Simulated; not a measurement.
# Charge state 0 of V_O in MgO (Fm-3m)

One charge state (0) of a vacancy in MgO (Fm-3m), run in a cell of 54 host atoms with 1 O taken out.

Main program and level: unnamed code; plane-wave PAW DFT, r2SCAN and PBEsol; relaxation and single points of a defect supercell.

**1. Starting point**

The cell holds 53 atoms: 27 Mg and 26 O. Cell: a = 8.925 Å, b = 8.925 Å, c = 8.925 Å, α = 60.0°, β = 60.0°, γ = 60.0°. It derives from MgO (space group Fm-3m). Nearest the centre at fractional (0.500, 0.500, 0.500): Mg46 at 2.10 Å, Mg50 at 2.10 Å, Mg34 at 2.10 Å, Mg28 at 2.10 Å, Mg44 at 2.10 Å, Mg32 at 2.10 Å, O29 at 2.98 Å, O12 at 2.98 Å.

Coordinates:

```xyz
53
Lattice="0.0000 6.3112 6.3112 6.3112 0.0000 6.3112 6.3112 6.3112 0.0000" Properties=species:S:1:pos:R:3 pbc="T T T"
Mg    0.0000    0.0000    0.0000
O     2.1037    2.1037    2.1037
Mg    2.1037    2.1037    0.0000
O     4.2075    4.2075    2.1037
Mg    4.2075    4.2075    0.0000
O     6.3112    6.3112    2.1037
Mg    2.1037    0.0000    2.1037
O     4.2075    2.1037    4.2075
Mg    4.2075    2.1037    2.1037
O     6.3112    4.2075    4.2075
Mg    6.3112    4.2075    2.1037
O     8.4150    6.3112    4.2075
Mg    4.2075    0.0000    4.2075
O     6.3112    2.1037    6.3112
Mg    6.3112    2.1037    4.2075
O     8.4150    4.2075    6.3112
Mg    8.4150    4.2075    4.2075
O    10.5187    6.3112    6.3112
Mg    0.0000    2.1037    2.1037
O     2.1037    4.2075    4.2075
Mg    2.1037    4.2075    2.1037
O     4.2075    6.3112    4.2075
Mg    4.2075    6.3112    2.1037
O     6.3112    8.4150    4.2075
Mg    2.1037    2.1037    4.2075
O     4.2075    4.2075    6.3112
Mg    4.2075    4.2075    4.2075
Mg    6.3112    6.3112    4.2075
O     8.4150    8.4150    6.3112
Mg    4.2075    2.1037    6.3112
O     6.3112    4.2075    8.4150
Mg    6.3112    4.2075    6.3112
O     8.4150    6.3112    8.4150
Mg    8.4150    6.3112    6.3112
O    10.5187    8.4150    8.4150
Mg    0.0000    4.2075    4.2075
O     2.1037    6.3112    6.3112
Mg    2.1037    6.3112    4.2075
O     4.2075    8.4150    6.3112
Mg    4.2075    8.4150    4.2075
O     6.3112   10.5187    6.3112
Mg    2.1037    4.2075    6.3112
O     4.2075    6.3112    8.4150
Mg    4.2075    6.3112    6.3112
O     6.3112    8.4150    8.4150
Mg    6.3112    8.4150    6.3112
O     8.4150   10.5187    8.4150
Mg    4.2075    4.2075    8.4150
O     6.3112    6.3112   10.5187
Mg    6.3112    6.3112    8.4150
O     8.4150    8.4150   10.5187
Mg    8.4150    8.4150    8.4150
O    10.5187   10.5187   10.5187
```

The host's dielectric constants go in as inputs: 3.24 for the electrons alone, 10.37 with the ions, from a response run on this crystal (DFPT, PBEsol) at that run's own cell.

The cell's shortest repeat is 8.9 Å.

**2. Relaxation, r2SCAN**

Random displacements of about 0.05 Å break the site symmetry at the start, so that the relaxation can reach a distorted minimum if there is one. Forces are taken at one point at (¼, ¼, ¼).

Contents of q0.relax/input.yaml:

```yaml
crystal:
  lattice:
    - [0.0, 2.10374764, 2.10374764]
    - [2.10374764, 0.0, 2.10374764]
    - [2.10374764, 2.10374764, 0.0]
  atoms:
    - { symbol: Mg, position: [0.0, 0.0, 0.0] }
    - { symbol: O, position: [0.5, 0.5, 0.5] }
  supercell: [3, 3, 3]
  defects: [{ vacancy: 27 }]
basis:
  ecutwfc: 500
  xc_grid: 2
hamiltonian:
  xc: r2scan
  pseudopotentials: { kind: paw, paw: { folder: soft_1 } }
kpoints:
  mp_grid: { grid: [1, 1, 1], shift: [0.25, 0.25, 0.25] }
scf:
  occupations: { method: fixed }
  max_iter: 100
output:
  forces: true
  charged_corrections: { epsilon: 3.24, static_epsilon: 10.37 }
relax:
  f_tol: 0.02
  max_steps: 80
  random_displacement: { amplitude: 0.05, seed: 4053 }
checkpoint:
  write: "../q0.relax.run"
  compress: false
  write_wavefunctions: true
  write_every: 100000
```

Command:

```sh
$ dft run input.yaml --threads 4 --pin off --max-ram 7536MiB --backend cpu --events-out ev --progress --plain --runs-dir out
```

Numbers of over 12 decimals in the logs are rounded to 6 here.

The program printed:

```text
[... repeated set-up lines and file paths are left out, and long positions are rounded to six places ...]
Engine: dft, aarch64-unknown-linux-gnu
Pseudopotentials: kind: paw
Pseudopotential: Mg, paw, valence charge 10, recommended cutoff 500 eV (meta_gga), soft_1/Mg.paw
Pseudopotential: O, paw, valence charge 6, recommended cutoff 500 eV (meta_gga), soft_1/O.paw
Functional definition: r2SCAN
  parameter k0 = 0.174
  parameter k1 = 0.065
  parameter a1 = 4.9479
  exchange = r2scan_x(k0 = k0, k1 = k1, a1 = a1)
  correlation = r2scan_c
Crystal: 53 atoms, lattice volume = 502.776 Å³
Basis set: ecut = 500 eV, 12675 PW (Γ), exchange–correlation on 144×144×144 points (8 copies of the dense FFT grid, shifted against one another)
Bands: 266, of which v1, the nominal top of the filled ones, is band 213 counted from 1 (212 counted from 0)
Symmetry: 1 space group operations
k-points: 1
Non-local potential: Mg, projectors of the file, l = 0: 3, l = 1: 2, l = 2: 1
Non-local potential: O, projectors of the file, l = 0: 2, l = 1: 2, l = 2: 1
PAW form: soft (Blöchl's): semilocal exchange-correlation on the pseudo side does not see the compensation charge
PAW frozen core: Mg, regenerated for the run's functional (the file was generated under x = pbe(κ = 0.804, μ = 0.219515), c = pbe(β = 0.066725))
PAW frozen core: O, regenerated for the run's functional (the file was generated under x = pbe(κ = 0.804, μ = 0.219515), c = pbe(β = 0.066725))
PAW one-centre angular grid: Mg, 302 points (default); XC on 224 Gauss nodes
PAW one-centre angular grid: O, 302 points (default); XC on 160 Gauss nodes
Initial density: superposition of atomic densities (chi_scale 0.1, normalization cell, long waves kept (reshape's long-wave potential 0.29 eV rms))
Initial wavefunctions: pseudopotential atomic-orbital guess
Functional: x = r2scan, c = r2scan; τ floored in thin density (d = 2e-4 eV/Å³)
SCF iter   1: F=—  HF=-66869.462177 eV  |F-HF|=—  |Δ(HF+E_count)|=         —  Δρ=7.80e-2  dr2=1.71e1  dr2_τ=1.70e0  ethr=3.10e-3  ⟨swp⟩=5.0  Hψ=760  notcnv=0  defer=50
preconditioner: auto → Resta (q_TF=auto, 2.654 Å⁻¹)  ε∞=3.0  [insulator: Δε(μ)=4.091 eV  Ē_g=16.895 eV  n_scr=168 (ndim 8)  ℏωp=24.0 eV  f_vac=0.000  ε∞_Penn≈3.0]
SCF iter   2: F=—  HF=-66876.293001 eV  |F-HF|=—  |Δ(HF+E_count)|=    6.83e0  Δρ=3.96e-2  dr2=5.22e0  dr2_τ=2.34e-1  ethr=3.10e-3  ⟨swp⟩=2.0  Hψ=474  notcnv=0  defer=49
SCF iter   3: F=—  HF=-66879.770768 eV  |F-HF|=—  |Δ(HF+E_count)|=    3.48e0  Δρ=1.01e-2  dr2=2.77e-1  dr2_τ=4.17e-2  ethr=1.22e-3  ⟨swp⟩=3.0  Hψ=382  notcnv=0  defer=51
SCF iter   4: F=—  HF=-66879.940990 eV  |F-HF|=—  |Δ(HF+E_count)|=   1.70e-1  Δρ=3.43e-3  dr2=5.02e-2  dr2_τ=6.46e-3  ethr=6.51e-5  ⟨swp⟩=3.0  Hψ=370  notcnv=0  defer=51
SCF iter   5: F=—  HF=-66879.937883 eV  |F-HF|=—  |Δ(HF+E_count)|=   3.11e-3  Δρ=7.98e-4  dr2=1.79e-3  dr2_τ=1.41e-4  ethr=1.18e-5  ⟨swp⟩=2.0  Hψ=323  notcnv=0  defer=51
SCF iter   6: F=—  HF=-66879.940904 eV  |F-HF|=—  |Δ(HF+E_count)|=   3.02e-3  Δρ=2.33e-4  dr2=1.84e-4  dr2_τ=2.41e-5  ethr=4.21e-7  ⟨swp⟩=2.0  Hψ=324  notcnv=0  defer=51
SCF iter   7: F=-66879.940893 eV  HF=-66879.940889 eV  |F-HF|=4.07e-6  |Δ(HF+E_count)|=   1.54e-5  Δρ=5.83e-5  dr2=8.66e-6  dr2_τ=1.29e-6  ethr=2.35e-9  ⟨swp⟩=3.0  Hψ=888  notcnv=0
SCF 1 converged in 7 iterations: F = -66879.940893 eV  dr2 = 8.66e-6
  greatest PAW one-centre occupation: 1.000 electrons in one spin orbital (limit 2), on the Mg atom at site 39 (counted from 0), in its partial waves of l = 0
relax step   1: F+E_penalty+E_count = -66879.94089288 eV  Δ(F+E_penalty+E_count) = +0.000e0 eV  max|allowed force component| = 9.041e-1 eV/Å  Δτ_max = 0.0000 Å  (7 SCF iters, dr2 threshold 1.00e-5 eV, accepted)
[... the SCF cycles and remarks between the steps are left out from here to the last step ...]
relax step   2: F+E_penalty+E_count = -66880.40157945 eV  Δ(F+E_penalty+E_count) = -4.607e-1 eV  max|allowed force component| = 5.060e-1 eV/Å  Δτ_max = 0.0409 Å  (5 SCF iters, dr2 threshold 5.11e-5 eV, accepted)
relax step   3: F+E_penalty+E_count = -66880.67676386 eV  Δ(F+E_penalty+E_count) = -2.752e-1 eV  max|allowed force component| = 1.459e-2 eV/Å  Δτ_max = 0.0483 Å  (6 SCF iters, dr2 threshold 1.60e-5 eV, accepted)
iter 1 solved again at ethr=5.14e-10 eV; its pass at ethr=3.10e-3 eV (dr2=2.19e-6 eV) is discarded
SCF iter   1: F=—  HF=-66880.676765 eV  |F-HF|=—  |Δ(HF+E_count)|=         —  Δρ=2.71e-5  dr2=2.19e-6  dr2_τ=3.20e-7  ethr=5.14e-10  ⟨swp⟩=1.0  Hψ=669  notcnv=0  defer=49
SCF iter   2: F=—  HF=-66880.676765 eV  |F-HF|=—  |Δ(HF+E_count)|=   9.75e-8  Δρ=9.11e-6  dr2=2.00e-7  dr2_τ=5.45e-8  ethr=5.14e-10  ⟨swp⟩=2.0  Hψ=322  notcnv=0  defer=49
SCF iter   3: F=-66880.676765 eV  HF=-66880.676765 eV  |F-HF|=6.03e-8  |Δ(HF+E_count)|=   1.65e-7  Δρ=4.48e-6  dr2=5.62e-8  dr2_τ=5.80e-9  ethr=2.35e-11  ⟨swp⟩=3.0  Hψ=696  notcnv=0
SCF 4 converged in 3 iterations: F = -66880.676765 eV  dr2 = 5.62e-8
relax step   4: F+E_penalty+E_count = -66880.67676484 eV  Δ(F+E_penalty+E_count) = -9.824e-7 eV  max|allowed force component| = 1.460e-2 eV/Å  Δτ_max = 0.0000 Å  (3 SCF iters, accepted)
NSCF: frozen V_eff on 1 k-points
the band table was solved once a step of the walk had ended and its energy, with any forces and stress, was formed, with the checks that follow a solve (1089 applications of the Hamiltonian). They found nothing against the state; [...]
iter 1 solved again at ethr=1.32e-11 eV; its pass at ethr=3.10e-3 eV (dr2=5.62e-8 eV) is discarded
SCF iter   1: F=—  HF=-66880.676765 eV  |F-HF|=—  |Δ(HF+E_count)|=         —  Δρ=4.48e-6  dr2=5.62e-8  dr2_τ=5.80e-9  ethr=1.32e-11  ⟨swp⟩=1.0  Hψ=738  notcnv=0
SCF iter   2: F=-66880.676765 eV  HF=-66880.676765 eV  |F-HF|=2.26e-8  |Δ(HF+E_count)|=   4.43e-8  Δρ=2.61e-6  dr2=2.13e-8  dr2_τ=1.66e-9  ethr=1.32e-11  ⟨swp⟩=3.0  Hψ=696  notcnv=0
SCF 5 converged in 2 iterations: F = -66880.676765 eV  dr2 = 2.13e-8
NSCF: frozen V_eff on 1 k-points
the band table was solved once a step of the walk had ended and its energy, with any forces and stress, was formed, with the checks that follow a solve (778 applications of the Hamiltonian). They found nothing against the state; [...]
SCF converged after 2 iterations
Free energy (F): -66880.676765 eV
Harris-Foulkes:  -66880.676765 eV  (|F-HF|=2.26e-8)
Internal energy: -66880.676765 eV  (E = F + TS)
E sigma→0 (E₀):  -66880.676765 eV
Fermi energy:    10.183267 eV
--- Per-component energies (eV) ---
  E_band       = -8505.744110
  E_kinetic    = 6430.609406
  E_local      = -46069.130035  (includes V_loc(G=0)·N_el)
  E_nonlocal   = 6609.188263
  E_hartree    = 15378.976437
  E_xc         = -2591.586371
  E_vxc        = -3733.025033  (∫ρ·V_xc dr)
  E_paw        = -12504.107045  (= ΣΔE_a)
  E_vpaw       = -2739.519934  (= ΣTr[D̂ρ^β])
  E_aug_tail   = 0.007521  (compensation charges beyond the density's cutoff)
  E_vtau       = 238.172774  (kinetic-family band-sum trace: ∫τ·v_τ [+ j·A + Jᵃ·Aᵃ] dr)
  E_ewald      = -34133.096854
  E_core_change = -1.538087  (= ΣΔE_core)
  E_smearing   = -0.000000  (= −TS)
  E_closure    = 0.000000  (closes the sum)
  Σ components = -66880.676765   (vs F -66880.676765, Δ=0.00e0)
--- Forces (eV/Å), atoms counted from 1 ---
  atom   1  Mg     0.00073832     0.00592680    -0.00177058
  atom   2  O      0.00054058    -0.00351683    -0.00104337
  [... 9 atoms left out ...]
  atom  12  O      0.00152552    -0.00428013    -0.00380639
  [... 3 atoms left out ...]
  atom  16  O     -0.00528923    -0.00402399     0.00097241
  [... 11 atoms left out ...]
  atom  28  Mg    -0.00712385     0.00309555    -0.00332938
  atom  29  O     -0.00537283    -0.00503852    -0.00341511
  [... 1 atom left out ...]
  atom  31  O      0.00332116     0.00191340    -0.00099605
  atom  32  Mg     0.00753226     0.00536139    -0.00239096
  [... 1 atom left out ...]
  atom  34  Mg    -0.01410594     0.00723123     0.00925630
  [... 9 atoms left out ...]
  atom  44  Mg    -0.00554947    -0.00111570     0.00267423
  [... 1 atom left out ...]
  atom  46  Mg     0.00352560    -0.01110558    -0.00309920
  [... 3 atoms left out ...]
  atom  50  Mg     0.00902041     0.00611808    -0.00047543
  [... 3 atoms left out ...]
  max |Σ_I F_I| component: 2.71e-2 eV/Å
--- Band table (eV) ---
  k-point 0: bands = ["-67.3976", "-67.3867", "-67.3841", "-67.3826", [... 258 left out ...] "20.9300", "21.0511", "21.2285", "21.2295"]
--- Relaxed structure (4 steps of the walk, 4 accepted, 0 SCFs on fresh bases) ---
  F+E_penalty+E_count = -66880.67676484 eV   max|allowed force component| = 1.460e-2 eV/Å
  atoms:
    - { symbol: Mg, position: [-4.696620861332172e-5, 8.598817617834319e-5, 0.000436] }
    - { symbol: O, position: [0.166678, 0.166543, 0.167113] }
    [... 9 atoms left out ...]
    - { symbol: O, position: [0.165937, 0.500054, 0.834605] }
    [... 3 atoms left out ...]
    - { symbol: O, position: [0.165843, 0.834114, 0.500554] }
    [... 11 atoms left out ...]
    - { symbol: Mg, position: [0.332024, 0.332185, 0.668368] }
    - { symbol: O, position: [0.500044, 0.500153, 0.834689] }
    [... 1 atom left out ...]
    - { symbol: O, position: [0.500017, 0.834118, 0.166301] }
    - { symbol: Mg, position: [0.332065, 0.667834, 0.332455] }
    [... 1 atom left out ...]
    - { symbol: Mg, position: [0.331946, 0.668098, 0.668580] }
    [... 9 atoms left out ...]
    - { symbol: Mg, position: [0.667843, 0.331960, 0.332674] }
    [... 1 atom left out ...]
    - { symbol: Mg, position: [0.668090, 0.332112, 0.668578] }
    [... 3 atoms left out ...]
    - { symbol: Mg, position: [0.667957, 0.667897, 0.332577] }
    [... 3 atoms left out ...]
```

Wall time 42 s (4 threads of Arm Neoverse V2, shared host); peak memory 1.4 GiB.

Step by step:

```tsv
step	energy less that of the first step (eV)	largest force component (eV/Å)
1	0.0000	0.9041
2	-0.4607	0.5060
3	-0.7359	0.0146
4	-0.7359	0.0146
```

The atoms that moved most (Å, from the sites as typed, ahead of the random displacement, the mean shift of all atoms taken out):

```tsv
atom	dx	dy	dz	length
Mg34	0.018	0.000	0.000	0.018
Mg46	0.001	0.018	0.001	0.018
Mg32	-0.001	-0.017	-0.001	0.017
Mg44	-0.016	0.000	-0.001	0.016
Mg50	0.000	0.000	0.016	0.016
Mg28	0.000	-0.001	-0.016	0.016
O29	0.006	0.006	0.001	0.009
O39	-0.006	0.006	0.000	0.008
```

The largest force component ends at 0.0146 eV/Å, within the tolerance of 0.02 eV/Å. The energy fell by 0.74 eV, counted from the randomly displaced start.

The atoms nearest to the centre after the run:

```tsv
atom	distance (Å)
Mg44	2.117
Mg32	2.117
Mg28	2.119
Mg50	2.120
Mg46	2.125
Mg34	2.125
O26	2.978
O22	2.980
O10	2.980
O31	2.980
O43	2.981
O16	2.982
O24	2.982
O39	2.984
O33	2.984
O12	2.984
```

[end of part 1 of 2]

[Logs are printed without paths, hosts, clocks, repeated set-up lines and the standing remarks that a program may print on its own settings, such as how far it seeks lower states.]

[Hosts, paths, dates, database ids (printed as entryN), source tags and the programs' standing remarks are cut or masked in the printed files.]

[A defect's name tells the site on which it was built; relaxed atoms can leave that site.]

[For some hosts the program warned that the k-mesh of the response run may be too coarse for force constants and the static dielectric constant; such warnings are not shown here.]
